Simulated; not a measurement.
# The (100) face of bcc Mo (8-atom slab): surface electronic structure

Wanted: the bands by layer, the work function or ionisation potential, and valence spectra of the (100) face of bcc Mo (8-atom slab).

Method: DFT, PBEsol, plane-wave PAW, default files, scalar-relativistic.

## 1. The starting structure

It takes space group Im-3m (No. 229, cubic). Conventional cell: a = 3.147 Å, b = 3.147 Å, c = 3.147 Å, α = 90.00°, β = 90.00°, γ = 90.00°. Nearest to Mo lie 8 Mo at 2.73 Å.

As a file:

```cif
data_structure
_symmetry_space_group_name_H-M 'P 1'
_symmetry_Int_Tables_number 1
_cell_length_a 2.7252
_cell_length_b 2.7252
_cell_length_c 2.7252
_cell_angle_alpha 109.471
_cell_angle_beta 109.471
_cell_angle_gamma 109.471
_cell_volume 15.58
loop_
_atom_site_label
_atom_site_type_symbol
_atom_site_fract_x
_atom_site_fract_y
_atom_site_fract_z
_atom_site_occupancy
Mo1 Mo 0.00000 0.00000 0.00000 1
```

## 2. The crystal that the slab is cut from

The crystal itself, as given and without relaxation, is the reference for what the surface changes.

The input, input.yaml:

```yaml
crystal:
  lattice:
    - [-1.573415, 1.573415, 1.573415]
    - [1.573415, -1.573415, 1.573415]
    - [1.573415, 1.573415, -1.573415]
  atoms:
    - { symbol: Mo, position: [0.0, 0.0, 0.0] }
kpoints:
  mp_grid: { grid: [10, 10, 10] }
scf:
  occupations: { method: fermi_dirac, width: 0.05 }
  n_extra_bands: 4
hamiltonian:
  xc: pbesol
  pseudopotentials: { kind: paw }
output:
  forces: true
  stress: true
```

Command:

```bash
$ dft run input.yaml --threads 8 --pin off --max-ram 23552MiB --backend cpu --events-out ev --progress --plain --runs-dir out
```

Numbers of over 12 decimals in the logs are rounded to 6 here.

Log:

```text
scf.n_extra_bands = 4 over 7 filled bands (N_el = 14.0): the run solves 11 bands
Engine: dft, aarch64-unknown-linux-gnu
Pseudopotentials: kind: paw
Pseudopotential: Mo, paw, valence charge 14, recommended cutoff 420 eV (normal), Mo.paw
Functional definition: PBEsol
  exchange = pbesol_x
  correlation = pbesol_c
Crystal: 1 atoms, lattice volume = 15.581 Å³
Basis set: ecut = 420 eV, 321 PW (Γ), exchange–correlation on 40×40×40 points (8 copies of the dense FFT grid, shifted against one another)
Bands: 11, of which v1, the nominal top of the filled ones, is band 7 counted from 1 (6 counted from 0)
Symmetry: 48 space group operations
Space group: Im-3m (ITA 229), of the structure as read, at distance tolerance 2.5e-5 Å
k-points: 47 of 1000
Non-local potential: Mo, projectors of the file, l = 0: 3, l = 1: 2, l = 2: 2, l = 3: 1
PAW form: soft (Blöchl's): semilocal exchange-correlation on the pseudo side does not see the compensation charge
PAW frozen core: Mo, regenerated for the run's functional, and the local potential with it (the file was generated under x = pbe(κ = 0.804, μ = 0.219515), c = pbe(β = 0.066725))
PAW one-centre angular grid: Mo, 590 points (default); XC on 64 Gauss nodes
Initial density: superposition of atomic densities (neutral atoms: chi_scale 0, normalization atom), corrected by the library's trained network
Initial wavefunctions: pseudopotential atomic-orbital guess
Functional: x = pbesol(κ = 0.804, μ = 0.123457), c = pbesol(β = 0.046)
SCF iter   1: F=—  HF=-4897.455026 eV  |F-HF|=—  |Δ(HF+E_count)|=         —  Δρ=5.73e-3  dr2=2.74e-3  ethr=1.77e-3  ⟨swp⟩=5.0  Hψ=3032  notcnv=0
preconditioner: auto → none  [metal: Δε(μ)=0.009 eV  Ē_g=8.368 eV  σ=0.050 eV  W_gap=0.05  n_scr=0 (ndim 8)  ℏωp=23.0 eV  f_vac=0.000  D(μ)=1.08/eV (n_scr^D=12)]
SCF iter   2: F=—  HF=-4897.454279 eV  |F-HF|=—  |Δ(HF+E_count)|=   7.46e-4  Δρ=2.25e-3  dr2=2.11e-4  ethr=1.96e-5  ⟨swp⟩=2.3  Hψ=1147  notcnv=0  defer=1
SCF iter   3: F=—  HF=-4897.454285 eV  |F-HF|=—  |Δ(HF+E_count)|=   5.54e-6  Δρ=9.24e-4  dr2=3.33e-5  ethr=1.51e-6  ⟨swp⟩=1.5  Hψ=683  notcnv=0  defer=1
SCF iter   4: F=—  HF=-4897.454289 eV  |F-HF|=—  |Δ(HF+E_count)|=   4.35e-6  Δρ=4.92e-5  dr2=1.37e-7  ethr=2.38e-7  ⟨swp⟩=1.0  Hψ=513  notcnv=0  defer=1
iter 5 did not close the SCF: its close was put off for the readings that it lacked (scf_convergence_deferred on its scf_iter line)
SCF iter   5: F=-4897.454289 eV  HF=-4897.454289 eV  |F-HF|=8.65e-10  |Δ(HF+E_count)|=   3.96e-8  Δρ=7.04e-6  dr2=2.54e-9  ethr=9.81e-10  ⟨swp⟩=2.5  Hψ=812  notcnv=0  defer=1
SCF iter   6: F=-4897.454289 eV  HF=-4897.454289 eV  |F-HF|=1.09e-11  |Δ(HF+E_count)|=  6.30e-10  Δρ=1.81e-6  dr2=1.47e-10  ethr=1.81e-11  ⟨swp⟩=1.8  Hψ=1530  notcnv=0
SCF 1 converged in 6 iterations: F = -4897.454289 eV  dr2 = 1.47e-10
  greatest PAW one-centre occupation: 0.999 electrons in one spin orbital (limit 2), on the Mo atom at site 0 (counted from 0), in its partial waves of l = 0
SCF converged after 6 iterations
Free energy (F): -4897.454289 eV
Harris-Foulkes:  -4897.454289 eV  (|F-HF|=1.09e-11)
Internal energy: -4897.445807 eV  (E = F + TS)
E sigma→0 (E₀):  -4897.450048 eV
Entropy (-TS):   -0.008483 eV (-8.483 meV/atom)
Fermi energy:    21.161352 eV
--- Per-component energies (eV) ---
  E_band       = -54.986611
  E_kinetic    = 440.969761
  E_local      = -783.078184  (includes V_loc(G=0)·N_el)
  E_nonlocal   = 144.572505
  E_hartree    = 258.103623
  E_xc         = -182.448522
  E_vxc        = -228.531129  (∫ρ·V_xc dr)
  E_paw        = -3143.795540  (= ΣΔE_a)
  E_vpaw       = -145.127149  (= ΣTr[D̂ρ^β])
  E_aug_tail   = 0.000037  (compensation charges beyond the density's cutoff)
  E_ewald      = -1631.978787
  E_core_change = 0.209299  (= ΣΔE_core)
  E_smearing   = -0.008483  (= −TS)
  E_closure    = 0.000000  (closes the sum)
  Σ components = -4897.454289   (vs F -4897.454289, Δ=0.00e0)
--- Forces (eV/Å), atoms counted from 1 ---
  atom   1  Mo    -0.00000000     0.00000000     0.00000000
  max |Σ_I F_I| component: 3.29e-32 eV/Å
--- Stress (GPa, compression-positive) ---
       -4.886287      -0.000000       0.000000
       -0.000000      -4.886287       0.000000
        0.000000      -0.000000      -4.886287
  P = ⅓ Tr σ = -4.8863 GPa (-48.863 kbar)
```

The job ended after 0.83 s (8 threads of Arm Neoverse V1, shared host; peak memory 0.27 GiB; 1.4 s of CPU time).

This step gave:

- free energy: -4897.4543 eV
- energy at zero smearing: -4897.4500 eV
- smearing term TS: 0.008483 eV
- Fermi energy: 21.16 eV
- symmetry operations: 48
- pressure: -4.886 GPa

At this lattice the functional leaves a pressure of -4.9 GPa, which narrows the bands against the functional's own equilibrium.

The run ends at a pressure of -4.89 GPa.

## 3. Relaxation

System of this step: Mo. The cell holds 8 atoms: 8 Mo. Its edges and angles: a = 3.147 Å, b = 3.147 Å, c = 24.014 Å, α = 90.0°, β = 90.0°, γ = 90.0°. It derives from Mo. How the cell was made: stoichiometric; both faces alike. Regions: L1, 1 atom (1 Mo); L2, 1 atom (1 Mo); L3, 1 atom (1 Mo); mid, 2 atoms (2 Mo); rest, 3 atoms (3 Mo). Vacuum lies along c.

Levels and vacuum steps follow bond lengths, so the atoms are relaxed first. 2 atoms are held to stand for the bulk.

The input, input.yaml:

```yaml
crystal:
  lattice:
    - [3.14683, 0.0, 0.0]
    - [0.0, 3.14683, 0.0]
    - [0.0, 0.0, 24.013905]
  atoms:
    - { symbol: Mo, position: [1.0, 1.0, 0.72932349] }
    - { symbol: Mo, position: [0.5, 0.5, 0.663802493] }
    - { symbol: Mo, position: [1.0, 1.0, 0.598281496] }
    - { symbol: Mo, position: [0.5, 0.5, 0.532760499] }
    - { symbol: Mo, position: [1.0, 1.0, 0.467239501] }
    - { symbol: Mo, position: [0.5, 0.5, 0.401718504] }
    - { symbol: Mo, position: [1.0, 1.0, 0.336197507] }
    - { symbol: Mo, position: [0.5, 0.5, 0.27067651] }
kpoints:
  mp_grid: { grid: [10, 10, 1] }
scf:
  occupations: { method: fermi_dirac, width: 0.05 }
  n_extra_bands: 8
hamiltonian:
  xc: pbesol
  pseudopotentials: { kind: paw }
output:
  forces: true
  write_potential: true
  volumetric_format: []
relax:
  f_tol: 0.03
  max_steps: 45
  constraints: [{ sites: [3, 4] }]
```

Log:

```text
[...]
Crystal: 8 atoms, lattice volume = 237.799 Å³
Basis set: ecut = 420 eV, 4697 PW (Γ), exchange–correlation on 48×48×324 points (8 copies of the dense FFT grid, shifted against one another)
Bands: 64, of which v1, the nominal top of the filled ones, is band 56 counted from 1 (55 counted from 0)
Symmetry: 16 space group operations
[...]
k-points: 21 of 100
[...]
SCF iter   1: F=—  HF=-39174.957044 eV  |F-HF|=—  |Δ(HF+E_count)|=         —  Δρ=8.47e-3  dr2=9.81e-1  ethr=1.77e-3  ⟨swp⟩=8.9  Hψ=6370  notcnv=0
[...]
SCF iter   6: F=-39174.915614 eV  HF=-39174.915615 eV  |F-HF|=1.12e-6  |Δ(HF+E_count)|=   1.13e-5  Δρ=3.96e-5  dr2=5.18e-6  ethr=2.01e-8  ⟨swp⟩=13.5  Hψ=14154  notcnv=0
SCF 1 converged in 6 iterations: F = -39174.915614 eV  dr2 = 5.18e-6
  Residual-converged pass: ⟨swp⟩=1.1  Hψ=1430  notcnv=0  max |occ|·‖R‖ = 7.0e-9 eV (tolerance 1.0e-8 eV)  dr2=5.18e-6  dr2_onsite=5.25e-8  max |Δocc| = 1.8e-10
[...]
relax step   1: F+E_penalty+E_count = -39174.91561430 eV  Δ(F+E_penalty+E_count) = +0.000e0 eV  max|allowed force component| = 1.809e0 eV/Å  Δτ_max = 0.0000 Å  (6 SCF iters, dr2 threshold 2.25e-5 eV, accepted)
[...]
iter 1 solved again at ethr=6.06e-4 eV; its pass at ethr=3.10e-3 eV (dr2=6.78e-1 eV) is discarded
SCF iter   1: F=—  HF=-39175.374586 eV  |F-HF|=—  |Δ(HF+E_count)|=         —  Δρ=1.48e-2  dr2=7.60e-1  ethr=6.06e-4  ⟨swp⟩=1.8  Hψ=5173  notcnv=0
eigensolver tolerance schedule calibrated: the retry pair's looser diagonalisation under-reported the residual by θ = 0.11 (0.15/decade); ethr = c·dr2/N_el runs at the constant in force after the calibration composes with the one it found (an armed cap, an earlier calibration), c = 4.4e-2
[...]
SCF iter   2: F=—  HF=-39175.362057 eV  |F-HF|=—  |Δ(HF+E_count)|=   1.25e-2  Δρ=1.06e-2  dr2=7.61e-1  ethr=2.96e-4  ⟨swp⟩=4.3  Hψ=3530  notcnv=0  defer=8
[...]
SCF iter   6: F=-39175.291184 eV  HF=-39175.291191 eV  |F-HF|=7.29e-6  |Δ(HF+E_count)|=   3.39e-5  Δρ=5.92e-5  dr2=1.85e-5  ethr=3.48e-8  ⟨swp⟩=14.4  Hψ=14479  notcnv=0
SCF 2 converged in 6 iterations: F = -39175.291184 eV  dr2 = 1.85e-5
relax step   2: F+E_penalty+E_count = -39175.29118372 eV  Δ(F+E_penalty+E_count) = -3.756e-1 eV  max|allowed force component| = 6.525e-1 eV/Å  Δτ_max = 0.1924 Å  (6 SCF iters, dr2 threshold 1.00e-4 eV, accepted)
SCF iter   1: F=—  HF=-39175.702289 eV  |F-HF|=—  |Δ(HF+E_count)|=         —  Δρ=2.61e-2  dr2=1.26e1  ethr=3.10e-3  ⟨swp⟩=6.0  Hψ=3600  notcnv=0
[...]
SCF iter   7: F=-39175.317202 eV  HF=-39175.317204 eV  |F-HF|=1.90e-6  |Δ(HF+E_count)|=   1.81e-6  Δρ=3.96e-5  dr2=7.44e-6  ethr=2.38e-8  ⟨swp⟩=12.4  Hψ=13724  notcnv=0
SCF 3 converged in 7 iterations: F = -39175.317202 eV  dr2 = 7.44e-6
relax step   3: F+E_penalty+E_count = -39175.31720244 eV  Δ(F+E_penalty+E_count) = -2.602e-2 eV  max|allowed force component| = 5.368e-1 eV/Å  Δτ_max = 0.1664 Å  (7 SCF iters, dr2 threshold 2.66e-5 eV, accepted)
[...]
relax step   4: F+E_penalty+E_count = -39175.37764972 eV  Δ(F+E_penalty+E_count) = -6.045e-2 eV  max|allowed force component| = 5.231e-2 eV/Å  Δτ_max = 0.0851 Å  (7 SCF iters, dr2 threshold 3.75e-5 eV, accepted)
SCF iter   1: F=—  HF=-39175.377582 eV  |F-HF|=—  |Δ(HF+E_count)|=         —  Δρ=3.19e-4  dr2=6.43e-4  ethr=1.66e-5  ⟨swp⟩=1.6  Hψ=1765  notcnv=0  defer=7
[...]
SCF iter   6: F=-39175.377904 eV  HF=-39175.377904 eV  |F-HF|=2.31e-8  |Δ(HF+E_count)|=   7.19e-8  Δρ=2.33e-6  dr2=3.54e-8  ethr=8.93e-11  ⟨swp⟩=10.1  Hψ=11109  notcnv=0
SCF 5 converged in 6 iterations: F = -39175.377904 eV  dr2 = 3.54e-8
relax step   5: F+E_penalty+E_count = -39175.37790395 eV  Δ(F+E_penalty+E_count) = -2.542e-4 eV  max|allowed force component| = 1.786e-2 eV/Å  Δτ_max = 0.0022 Å  (6 SCF iters, accepted)
NSCF: frozen V_eff on 21 k-points
the band table was solved once a step of the walk had ended and its energy, with any forces and stress, was formed, with the checks that follow a solve (6148 applications of the Hamiltonian). They found nothing against the state; the energy, forces and stress were not computed again (output.eigenvalues in the input reference)
WARN: The output density's exchange-correlation potential varies sharply where the density is thin. Do not read a vacuum level from v_tot or v_xc, or from such a field of the output density. On a cell that repeats whose density bears no net charge and no dipole along the vacuum's axis use v_es (v_loc + v_h of the components); under efield.dipole_correction with no amplitude use v_es + v_field, which holds any externa [...]
SCF converged after 6 iterations
Free energy (F): -39175.377904 eV
[...]
Internal energy: -39175.307619 eV  (E = F + TS)
E sigma→0 (E₀):  -39175.342761 eV
Entropy (-TS):   -0.070285 eV (-8.786 meV/atom)
Fermi energy:    9.118965 eV
[...]
--- Forces (eV/Å), atoms counted from 1 ---
  atom   1  Mo    -0.00000000     0.00000000    -0.00159452
  atom   2  Mo     0.00000000     0.00000000     0.01125115
  atom   3  Mo     0.00000000     0.00000000    -0.01785974
  atom   4  Mo     0.00000000     0.00000000     0.26777382
  atom   5  Mo     0.00000000     0.00000000    -0.26777382
  atom   6  Mo     0.00000000     0.00000000     0.01785974
  atom   7  Mo     0.00000000     0.00000000    -0.01125115
  atom   8  Mo    -0.00000000     0.00000000     0.00159452
  max |Σ_I F_I| component: 3.90e-18 eV/Å
--- Band table (eV; the first three rows and the last of 21) ---
  k-point 0: bands = [... 52 lower, 8.2900, 8.6378, 8.7354, 8.7354, 9.1146, 9.1316, 9.1391, 9.3032, ... 4 higher]
  k-point 1: bands = [... 52 lower, 8.4553, 8.7119, 8.7229, 8.9137, 9.0592, 9.0698, 9.3063, 9.4352, ... 4 higher]
  k-point 2: bands = [... 52 lower, 8.3636, 8.5029, 8.5857, 9.0080, 9.1078, 9.6438, 9.7926, 9.9153, ... 4 higher]
  k-point 20: bands = [... 52 lower, 9.5025, 9.5025, 10.5905, 10.5905, 11.0298, 11.0298, 11.3273, 11.3273, ... 4 higher]
--- Relaxed structure (5 steps of the walk, 5 accepted, 0 SCFs on fresh bases) ---
  F+E_penalty+E_count = -39175.37790395 eV   max|allowed force component| = 1.786e-2 eV/Å
  atoms:
    - { symbol: Mo, position: [1.0, 1.0, 0.719544] }
    - { symbol: Mo, position: [0.5, 0.5, 0.663601] }
    - { symbol: Mo, position: [1.0, 1.0, 0.595767] }
    - { symbol: Mo, position: [0.5, 0.5, 0.532760] }
    - { symbol: Mo, position: [1.0, 1.0, 0.467240] }
    - { symbol: Mo, position: [0.5, 0.5, 0.404233] }
    - { symbol: Mo, position: [1.0, 1.0, 0.336399] }
    - { symbol: Mo, position: [0.5, 0.5, 0.280456] }
```

Wall time 13 s (8 threads); peak memory 1 GiB; 1.7 min of CPU time.

Step by step:

| step | energy less that of the first step (eV) | largest force component (eV/Å) |
| --- | --- | --- |
| 1 | 0.0000 | 1.8093 |
| 2 | -0.3756 | 0.6525 |
| 3 | -0.4016 | 0.5368 |
| 4 | -0.4620 | 0.0523 |
| 5 | -0.4623 | 0.0179 |

The run keeps the 16 symmetry operations that it works with, so distortions that break them were not tested.

The atoms that moved most (Å):

| atom | dx | dy | dz | length |
| --- | --- | --- | --- | --- |
| Mo1 | 0.000 | 0.000 | -0.235 | 0.235 |
| Mo8 | 0.000 | 0.000 | 0.235 | 0.235 |
| Mo3 | 0.000 | 0.000 | -0.060 | 0.060 |
| Mo6 | 0.000 | 0.000 | 0.060 | 0.060 |

Numbers from this step:

* free energy: -39175.3779 eV
* energy at zero smearing: -39175.3428 eV
* smearing term TS: 0.07029 eV
* Fermi energy: 9.119 eV
* symmetry operations: 16
* work function, upper face: 3.946 eV
* work function, lower face: 3.946 eV

The relaxation ends 58 meV an atom lower, with a largest force component of 0.018 eV/Å on the free atoms.

(Continued in part 2 of 3.)

[Logs are printed without paths, hosts, clocks, repeated set-up lines and the standing remarks that a program may print on its own settings, such as how far it seeks lower states.]

[Hosts, paths, dates, database ids (printed as entryN), source tags and the programs' standing remarks are cut or masked in the printed files.]

[Maps of the electrostatic potential energy from the program leave out the sawtooth potential of an applied field or a dipole correction, so their vacuum need not be flat; work functions include it.]
